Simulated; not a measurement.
# SnPHO3 (Cc): the gap under strain at three levels, part 2 of 3

Does the cheap functional get the change of gap under strain right for SnPHO3 (Cc)?

A semilocal functional, HSE06 and G0W0, plane waves, PAW. Known limits of the many-body steps: not at the basis limit; no spin-orbit coupling; coarse k mesh.

So far. Step 9 (Hydrostatic -1.5 %: G0W0): The gap on the mesh goes from 3.44 eV to 5.04 eV, a correction of +1.61 eV. Between the two edge states, bare exchange in place of the xc potential would open the gap by 6.89 eV, and correlation takes back 5.29 eV. Step 10 (Hydrostatic -1.5 %: HSE06): The gap stands +0.94 eV against PBE.

### Step 12. Hydrostatic +4.0 %: PBE

input.yaml reads:

```yaml
crystal:
  lattice:
    - [3.679364, -6.420336, 0.0]
    - [3.679364, 6.420336, 0.0]
    - [-2.5027100285, 0.0, 4.1767592021]
  atoms:
    - { symbol: Sn, position: [0.0206152378, 0.7344358247, 0.9146505338] }
    - { symbol: Sn, position: [0.7344358247, 0.0206152378, 0.4146505338] }
    - { symbol: H, position: [0.4304362591, 0.3092148855, 0.9154948926] }
    - { symbol: H, position: [0.3092148855, 0.4304362591, 0.4154948926] }
    - { symbol: P, position: [0.6465182863, 0.3654188947, 0.1135273913] }
    - { symbol: P, position: [0.3654188947, 0.6465182863, 0.6135273913] }
    - { symbol: O, position: [0.7653839386, 0.5941433197, 0.4189270721] }
    - { symbol: O, position: [0.5941433197, 0.7653839386, 0.9189270721] }
    - { symbol: O, position: [0.5741616461, 0.1484765519, 0.1705485643] }
    - { symbol: O, position: [0.1484765519, 0.5741616461, 0.6705485643] }
    - { symbol: O, position: [0.7914425606, 0.4004725949, 0.9237215459] }
    - { symbol: O, position: [0.4004725949, 0.7914425606, 0.4237215459] }
kpoints:
  mp_grid: { grid: [4, 4, 6] }
  band_path:
    path:
      - [0.0, 0.0, 0.0]
      - [0.0, 0.0, -0.5]
      - [-0.48091929, 0.48091929, -0.5]
      - [0.48091929, 0.51908071, -0.5]
      - [0.5, 0.5, -0.5]
      - [-0.5, 0.5, 0.0]
      - [0.0, 0.5, -0.5]
      - [0.0, 0.5, 0.0]
      - [0.1, 0.1, -0.1]
      - [0.0, 0.0, -0.45]
    npoints: 1
hamiltonian:
  xc: pbe
  pseudopotentials: { kind: paw, paw: { folder: soft_1 } }
scf:
  occupations: { method: fermi_dirac, width: 0.02 }
  n_extra_bands: 8
output:
  eigenvalues: true
  forces: true
  stress: true
```

On the command line:

```console
$ dft run input.yaml --threads 2 --pin off --max-ram 92160MiB --backend cuda --events-out ev --progress --plain --runs-dir out --devices 1 --max-vram 13GiB
```

The job ended after 6.8 s (1 × NVIDIA H100 80GB HBM3 (shared by 6 runs) with 2 threads of AMD EPYC 7R13 (Zen 3), shared host; peak memory 0.98 GiB).

This step gave:

* pressure: -0.2406 GPa
* gap: 3.890 eV
* valence top at: Γ
* conduction bottom at: k = (0.000, 0.000, 0.333)
* least direct gap: 3.912 eV

The gap is indirect, with the least direct gap 0.02 eV higher.

### Step 13. Hydrostatic +4.0 %: G0W0

This step: G0W0 on PBE, plane waves, PAW; PAW set soft_1.

input.yaml, the sections that differ from step 12:

```yaml
kpoints:
  mp_grid: { grid: [2, 2, 4] }
scf:
  occupations: { method: fixed }
gw:
  n_empty_bands: 659
  ecut_chi: 140
  qp_bands: [v4, c4]
  qp_kpoints: band_edges
  screening: { model: contour_deformation }
# crystal, hamiltonian: as in step 12
# output: removed
```

Wall time 28 s (1 × NVIDIA H100 80GB HBM3 (shared by 6 runs) with 2 threads); peak memory 2.2 GiB.

This step gave:

- bands summed: 697
- RPA ε∞ on this mesh (eigenvalues): 2.912, 2.950, 3.166
- plane waves in the screening matrix: 747
- G0W0 gap on the mesh: 5.783 eV
- k of the valence top: 0, 0, 0
- k of the conduction bottom: 0, 0, -0.5
- starting gap on the mesh: 3.912 eV
- least direct G0W0 gap on the computed points: 5.791 eV

The gap on the mesh goes from 3.91 eV to 5.78 eV, a correction of +1.87 eV, though a band edge has moved to another state. The start differs from the 3.89 eV found before because this mesh misses an edge.

### Step 14. Hydrostatic +4.0 %: HSE06

This step: DFT, HSE06, plane waves, PAW; PAW set soft_1.

Edit input.yaml of step 13 so:

```diff
@@ -20,4 +20,17 @@
   mp_grid: { grid: [2, 2, 4] }
+  band_path:
+    path:
+      - [0.0, 0.0, 0.0]
+      - [0.0, 0.0, -0.5]
+      - [-0.48091929, 0.48091929, -0.5]
+      - [0.48091929, 0.51908071, -0.5]
+      - [0.5, 0.5, -0.5]
+      - [-0.5, 0.5, 0.0]
+      - [0.0, 0.5, -0.5]
+      - [0.0, 0.5, 0.0]
+      - [0.1, 0.1, -0.1]
+      - [0.0, 0.0, -0.45]
+    npoints: 1
 hamiltonian:
-  xc: pbe
+  xc: hse06
   pseudopotentials: { kind: paw, paw: { folder: soft_1 } }
@@ -25,7 +38,4 @@
   occupations: { method: fixed }
-gw:
-  n_empty_bands: 659
-  ecut_chi: 140
-  qp_bands: [v4, c4]
-  qp_kpoints: band_edges
-  screening: { model: contour_deformation }
+  n_extra_bands: 8
+output:
+  eigenvalues: true
```

It took 23 s on 1 × NVIDIA H100 80GB HBM3 (shared by 6 runs) with 2 threads; peak memory 1.3 GiB.

This step gave:

| Item | Value |
| --- | --- |
| gap | 4.905 eV |
| valence top at | Γ |
| conduction bottom at | k = (0.000, 0.000, -0.450) |
| least direct gap | 4.951 eV |

The gap stands +1.02 eV against PBE.

### Step 15. Uniaxial along z -0.5 %: relaxing the ions

This step: DFT, PBE, plane waves, PAW; PAW set soft_1.

The cell differs from the one that the last finished run ended in (a 7.400 → 7.115 Å, b 7.400 → 7.115 Å, c 4.869 → 4.665 Å).

input.yaml reads:

```yaml
crystal:
  lattice:
    - [3.53785, -6.1734, 0.0]
    - [3.53785, 6.1734, 0.0]
    - [-2.4064519505, 0.0, 3.9960340443]
  atoms:
    - { symbol: Sn, position: [0.034457787, 0.7578180679, 0.9413356354] }
    - { symbol: Sn, position: [0.7578180679, 0.034457787, 0.4413356354] }
    - { symbol: H, position: [0.4126314221, 0.3019055754, 0.8971543145] }
    - { symbol: H, position: [0.3019055754, 0.4126314221, 0.3971543145] }
    - { symbol: P, position: [0.6387356942, 0.3655891476, 0.1089279318] }
    - { symbol: P, position: [0.3655891476, 0.6387356942, 0.6089279318] }
    - { symbol: O, position: [0.7627878949, 0.6068206871, 0.4193320983] }
    - { symbol: O, position: [0.6068206871, 0.7627878949, 0.9193320983] }
    - { symbol: O, position: [0.565741676, 0.1428969581, 0.1735653793] }
    - { symbol: O, position: [0.1428969581, 0.565741676, 0.6735653793] }
    - { symbol: O, position: [0.7922946565, 0.3990404331, 0.9165546407] }
    - { symbol: O, position: [0.3990404331, 0.7922946565, 0.4165546407] }
kpoints:
  mp_grid: { grid: [4, 4, 6] }
hamiltonian:
  xc: pbe
  pseudopotentials: { kind: paw, paw: { folder: soft_1 } }
scf:
  occupations: { method: fermi_dirac, width: 0.02 }
relax:
  f_tol: 0.01
output:
  write_density: true
  write_potential: true
  elf: true
  volumetric_format: npy
```

It took 25 s on 1 × NVIDIA H100 80GB HBM3 (shared by 6 runs) with 2 threads; peak memory 1.1 GiB.

The steps of the relaxation:

```tsv
step	energy less that of the first step (eV)	largest force component (eV/Å)
1	0.0000	0.1574
2	-0.0017	0.0925
3	-0.0022	0.0118
4	-0.0023	0.0034
```

Forces are held to the 2 operations that the run works with; a distortion that breaks them can't arise in this run.

The atoms that moved most (Å):

```tsv
atom	dx	dy	dz	length
H4	0.000	0.005	-0.010	0.011
H3	0.000	-0.005	-0.010	0.011
Sn2	0.002	0.001	0.011	0.011
Sn1	0.002	-0.001	0.011	0.011
O7	-0.004	0.003	0.003	0.006
O8	-0.004	-0.003	0.003	0.006
```

### Step 16. Uniaxial along z -0.5 %: PBE

input.yaml reads:

```yaml
crystal:
  lattice:
    - [3.53785, -6.1734, 0.0]
    - [3.53785, 6.1734, 0.0]
    - [-2.4064519505, 0.0, 3.9960340443]
  atoms:
    - { symbol: Sn, position: [0.035710479, 0.7589849413, 0.9440124776] }
    - { symbol: Sn, position: [0.7589849413, 0.035710479, 0.4440124776] }
    - { symbol: H, position: [0.4120496718, 0.3005916102, 0.8945607786] }
    - { symbol: H, position: [0.3005916102, 0.4120496718, 0.3945607786] }
    - { symbol: P, position: [0.6385781184, 0.3652320527, 0.1084469588] }
    - { symbol: P, position: [0.3652320527, 0.6385781184, 0.6084469588] }
    - { symbol: O, position: [0.7622486478, 0.6067831838, 0.4200657007] }
    - { symbol: O, position: [0.6067831838, 0.7622486478, 0.9200657007] }
    - { symbol: O, position: [0.5658287099, 0.1425607293, 0.1731225721] }
    - { symbol: O, position: [0.1425607293, 0.5658287099, 0.6731225721] }
    - { symbol: O, position: [0.7928853685, 0.3992664872, 0.9166615122] }
    - { symbol: O, position: [0.3992664872, 0.7928853685, 0.4166615122] }
kpoints:
  mp_grid: { grid: [4, 4, 6] }
  band_path:
    path:
      - [0.0, 0.0, 0.0]
      - [0.0, 0.0, -0.5]
      - [-0.48091929, 0.48091929, -0.5]
      - [0.48091929, 0.51908071, -0.5]
      - [0.5, 0.5, -0.5]
      - [-0.5, 0.5, 0.0]
      - [0.0, 0.5, -0.5]
      - [0.0, 0.5, 0.0]
      - [0.1, 0.1, -0.1]
      - [0.0, 0.0, -0.45]
    npoints: 1
hamiltonian:
  xc: pbe
  pseudopotentials: { kind: paw, paw: { folder: soft_1 } }
scf:
  occupations: { method: fermi_dirac, width: 0.02 }
  n_extra_bands: 8
output:
  eigenvalues: true
  forces: true
  stress: true
  write_density: true
  write_potential: true
  elf: true
  volumetric_format: npy
```

Elapsed: 8.4 s, on 1 × NVIDIA H100 80GB HBM3 (shared by 6 runs) with 2 threads; peak memory 1.1 GiB.

This step gave:

| Item | Value |
| --- | --- |
| pressure | 1.937 GPa |
| gap | 3.558 eV |
| valence top at | k = (0.100, 0.100, -0.100) |
| conduction bottom at | k = (0.000, 0.000, -0.450) |
| least direct gap | 3.757 eV |

The gap is indirect, with the least direct gap 0.20 eV higher.

### Step 17. Uniaxial along z -0.5 %: G0W0

This step: G0W0 on PBE, plane waves, PAW; PAW set soft_1.

input.yaml, the sections that differ from step 16:

```yaml
kpoints:
  mp_grid: { grid: [2, 2, 4] }
scf:
  occupations: { method: fixed }
gw:
  n_empty_bands: 659
  ecut_chi: 140
  qp_bands: [v4, c4]
  qp_kpoints: band_edges
  screening: { model: contour_deformation }
# crystal, hamiltonian: as in step 16
# output: removed
```

Elapsed: 30 s, on 1 × NVIDIA H100 80GB HBM3 (shared by 6 runs) with 2 threads; peak memory 2 GiB.

Numbers from this step:

| Property | Result |
| --- | --- |
| bands summed | 697 |
| RPA ε∞ on this mesh (eigenvalues) | 3.291, 3.415, 3.455 |
| plane waves in the screening matrix | 659 |
| G0W0 gap on the mesh | 5.243 eV |
| k of the valence top | 0, 0, 0 |
| k of the conduction bottom | 0, 0, -0.5 |
| starting gap on the mesh | 3.579 eV |
| least direct G0W0 gap on the computed points | 5.496 eV |

The gap on the mesh goes from 3.58 eV to 5.24 eV, a correction of +1.66 eV. Between the two edge states, bare exchange in place of the xc potential would open the gap by 6.95 eV, and correlation takes back 5.29 eV. The start differs from the 3.56 eV found before because this mesh misses an edge.

### Step 18. Uniaxial along z -0.5 %: HSE06

This step: DFT, HSE06, plane waves, PAW; PAW set soft_1.

Edit input.yaml of step 17 so:

```diff
@@ -20,4 +20,17 @@
   mp_grid: { grid: [2, 2, 4] }
+  band_path:
+    path:
+      - [0.0, 0.0, 0.0]
+      - [0.0, 0.0, -0.5]
+      - [-0.48091929, 0.48091929, -0.5]
+      - [0.48091929, 0.51908071, -0.5]
+      - [0.5, 0.5, -0.5]
+      - [-0.5, 0.5, 0.0]
+      - [0.0, 0.5, -0.5]
+      - [0.0, 0.5, 0.0]
+      - [0.1, 0.1, -0.1]
+      - [0.0, 0.0, -0.45]
+    npoints: 1
 hamiltonian:
-  xc: pbe
+  xc: hse06
   pseudopotentials: { kind: paw, paw: { folder: soft_1 } }
@@ -25,7 +38,4 @@
   occupations: { method: fixed }
-gw:
-  n_empty_bands: 659
-  ecut_chi: 140
-  qp_bands: [v4, c4]
-  qp_kpoints: band_edges
-  screening: { model: contour_deformation }
+  n_extra_bands: 8
+output:
+  eigenvalues: true
```

Run time: 31 s. Hardware: 1 × NVIDIA H100 80GB HBM3 (shared by 6 runs) with 2 threads; peak memory 1.3 GiB; 43 s of CPU time.

Numbers from this step:

```yaml
gap: 4.519 eV
valence_top_at: Γ
conduction_bottom_at: k = (0.000, 0.000, -0.450)
least_direct_gap: 4.769 eV
```

The gap stands +0.96 eV against PBE.

### Step 19. Biaxial in xy +1.0 %: relaxing the ions

This step: DFT, PBE, plane waves, PAW; PAW set soft_1.

The cell differs from the one that the last finished run ended in (a 7.115 → 7.186 Å, b 7.115 → 7.186 Å, c 4.665 → 4.694 Å).

input.yaml reads:

```yaml
crystal:
  lattice:
    - [3.5732285, -6.235134, 0.0]
    - [3.5732285, 6.235134, 0.0]
    - [-2.43051647, 0.0, 4.0161146174]
  atoms:
    - { symbol: Sn, position: [0.034457787, 0.7578180679, 0.9413356354] }
    - { symbol: Sn, position: [0.7578180679, 0.034457787, 0.4413356354] }
    - { symbol: H, position: [0.4126314221, 0.3019055754, 0.8971543145] }
    - { symbol: H, position: [0.3019055754, 0.4126314221, 0.3971543145] }
    - { symbol: P, position: [0.6387356942, 0.3655891476, 0.1089279318] }
    - { symbol: P, position: [0.3655891476, 0.6387356942, 0.6089279318] }
    - { symbol: O, position: [0.7627878949, 0.6068206871, 0.4193320983] }
    - { symbol: O, position: [0.6068206871, 0.7627878949, 0.9193320983] }
    - { symbol: O, position: [0.565741676, 0.1428969581, 0.1735653793] }
    - { symbol: O, position: [0.1428969581, 0.565741676, 0.6735653793] }
    - { symbol: O, position: [0.7922946565, 0.3990404331, 0.9165546407] }
    - { symbol: O, position: [0.3990404331, 0.7922946565, 0.4165546407] }
kpoints:
  mp_grid: { grid: [4, 4, 6] }
hamiltonian:
  xc: pbe
  pseudopotentials: { kind: paw, paw: { folder: soft_1 } }
scf:
  occupations: { method: fermi_dirac, width: 0.02 }
relax:
  f_tol: 0.01
output:
  write_density: true
  write_potential: true
  elf: true
  volumetric_format: npy
```

The job ended after 34 s (1 × NVIDIA H100 80GB HBM3 (shared by 6 runs) with 2 threads; peak memory 1.1 GiB; 53 s of CPU time).

The steps of the relaxation:

```tsv
step	energy less that of the first step (eV)	largest force component (eV/Å)
1	0.0000	0.4310
2	-0.0164	0.2777
3	-0.0224	0.1323
4	-0.0241	0.0325
5	-0.0243	0.0368
6	-0.0245	0.0290
7	-0.0245	0.0092
8	-0.0245	0.0092
```

Forces are held to the 2 operations that the run works with; a distortion that breaks them can't arise in this run.

The atoms that moved most (Å):

```tsv
atom	dx	dy	dz	length
H4	0.013	0.025	-0.002	0.028
H3	0.013	-0.025	-0.002	0.028
Sn1	-0.015	-0.018	-0.006	0.024
Sn2	-0.015	0.018	-0.006	0.024
O8	-0.014	0.019	0.005	0.024
O7	-0.014	-0.019	0.005	0.024
O9	0.013	-0.006	-0.004	0.015
O10	0.013	0.006	-0.004	0.015
```

### Step 20. Biaxial in xy +1.0 %: PBE

input.yaml reads:

```yaml
crystal:
  lattice:
    - [3.5732285, -6.235134, 0.0]
    - [3.5732285, 6.235134, 0.0]
    - [-2.43051647, 0.0, 4.0161146174]
  atoms:
    - { symbol: Sn, position: [0.0333826028, 0.753779744, 0.9398992589] }
    - { symbol: Sn, position: [0.753779744, 0.0333826028, 0.4398992589] }
    - { symbol: H, position: [0.4162674323, 0.3015948773, 0.8966948776] }
    - { symbol: H, position: [0.3015948773, 0.4162674323, 0.3966948776] }
    - { symbol: P, position: [0.640395668, 0.3649416323, 0.1091990803] }
    - { symbol: P, position: [0.3649416323, 0.640395668, 0.6091990803] }
    - { symbol: O, position: [0.7627572053, 0.6037957251, 0.4205007052] }
    - { symbol: O, position: [0.6037957251, 0.7627572053, 0.9205007052] }
    - { symbol: O, position: [0.5676955916, 0.1439291628, 0.1725248461] }
    - { symbol: O, position: [0.1439291628, 0.5676955916, 0.6725248461] }
    - { symbol: O, position: [0.7929444177, 0.3992359407, 0.9180512319] }
    - { symbol: O, position: [0.3992359407, 0.7929444177, 0.4180512319] }
kpoints:
  mp_grid: { grid: [4, 4, 6] }
  band_path:
    path:
      - [0.0, 0.0, 0.0]
      - [0.0, 0.0, -0.5]
      - [-0.48091929, 0.48091929, -0.5]
      - [0.48091929, 0.51908071, -0.5]
      - [0.5, 0.5, -0.5]
      - [-0.5, 0.5, 0.0]
      - [0.0, 0.5, -0.5]
      - [0.0, 0.5, 0.0]
      - [0.1, 0.1, -0.1]
      - [0.0, 0.0, -0.45]
    npoints: 1
hamiltonian:
  xc: pbe
  pseudopotentials: { kind: paw, paw: { folder: soft_1 } }
scf:
  occupations: { method: fermi_dirac, width: 0.02 }
  n_extra_bands: 8
output:
  eigenvalues: true
  forces: true
  stress: true
  write_density: true
  write_potential: true
  elf: true
  volumetric_format: npy
```

The job ended after 9.2 s (1 × NVIDIA H100 80GB HBM3 (shared by 6 runs) with 2 threads; peak memory 1.1 GiB).

This step gave:

| Item | Value |
| --- | --- |
| pressure | 1.370 GPa |
| gap | 3.637 eV |
| valence top at | k = (0.100, 0.100, -0.100) |
| conduction bottom at | k = (0.000, 0.000, -0.450) |
| least direct gap | 3.793 eV |

The gap is indirect, with the least direct gap 0.16 eV higher.

### Step 21. Biaxial in xy +1.0 %: G0W0

This step: G0W0 on PBE, plane waves, PAW; PAW set soft_1.

input.yaml, the sections that differ from step 20:

```yaml
kpoints:
  mp_grid: { grid: [2, 2, 4] }
scf:
  occupations: { method: fixed }
gw:
  n_empty_bands: 659
  ecut_chi: 140
  qp_bands: [v4, c4]
  qp_kpoints: band_edges
  screening: { model: contour_deformation }
# crystal, hamiltonian: as in step 20
# output: removed
```

Wall time 36 s (1 × NVIDIA H100 80GB HBM3 (shared by 6 runs) with 2 threads); peak memory 2 GiB.

This step gave:

```
bands summed                                 : 697
RPA ε∞ on this mesh (eigenvalues)            : 3.212, 3.306, 3.387
plane waves in the screening matrix          : 661
G0W0 gap on the mesh                         : 5.366 eV
k of the valence top                         : 0, 0, 0
k of the conduction bottom                   : 0, 0, -0.5
starting gap on the mesh                     : 3.668 eV
least direct G0W0 gap on the computed points : 5.559 eV
```

The gap on the mesh goes from 3.67 eV to 5.37 eV, a correction of +1.70 eV. Between the two edge states, bare exchange in place of the xc potential would open the gap by 6.98 eV, and correlation takes back 5.28 eV. The start differs from the 3.64 eV found before because this mesh misses an edge.

### Step 22. Biaxial in xy +1.0 %: HSE06

This step: DFT, HSE06, plane waves, PAW; PAW set soft_1.

Edit input.yaml of step 21 so:

```diff
@@ -20,4 +20,17 @@
   mp_grid: { grid: [2, 2, 4] }
+  band_path:
+    path:
+      - [0.0, 0.0, 0.0]
+      - [0.0, 0.0, -0.5]
+      - [-0.48091929, 0.48091929, -0.5]
+      - [0.48091929, 0.51908071, -0.5]
+      - [0.5, 0.5, -0.5]
+      - [-0.5, 0.5, 0.0]
+      - [0.0, 0.5, -0.5]
+      - [0.0, 0.5, 0.0]
+      - [0.1, 0.1, -0.1]
+      - [0.0, 0.0, -0.45]
+    npoints: 1
 hamiltonian:
-  xc: pbe
+  xc: hse06
   pseudopotentials: { kind: paw, paw: { folder: soft_1 } }
@@ -25,7 +38,4 @@
   occupations: { method: fixed }
-gw:
-  n_empty_bands: 659
-  ecut_chi: 140
-  qp_bands: [v4, c4]
-  qp_kpoints: band_edges
-  screening: { model: contour_deformation }
+  n_extra_bands: 8
+output:
+  eigenvalues: true
```

Wall time 32 s (1 × NVIDIA H100 80GB HBM3 (shared by 6 runs) with 2 threads); peak memory 1.3 GiB.

This step gave:

```
gap                  : 4.607 eV
valence top at       : Γ
conduction bottom at : k = (0.000, 0.000, -0.450)
least direct gap     : 4.810 eV
```

The gap stands +0.97 eV against PBE.

(Part 2 of 3 ends here.)

[Paths, hosts, dates, memory and timing lines, banners, echoed tables and standing remarks are left out of the program output.]

[Logs are printed without paths, hosts, clocks, repeated set-up lines and the standing remarks that a program may print on its own settings, such as how far it seeks lower states.]

[Runs of the session that timed out or met a known fault of the program may be left out.]

[Cells called generated may have been cut or substituted from an entry of the Crystallography Open Database or the Materials Project.]

[Hosts, paths, dates, database ids (printed as entryN), source tags and the programs' standing remarks are cut or masked in the printed files.]
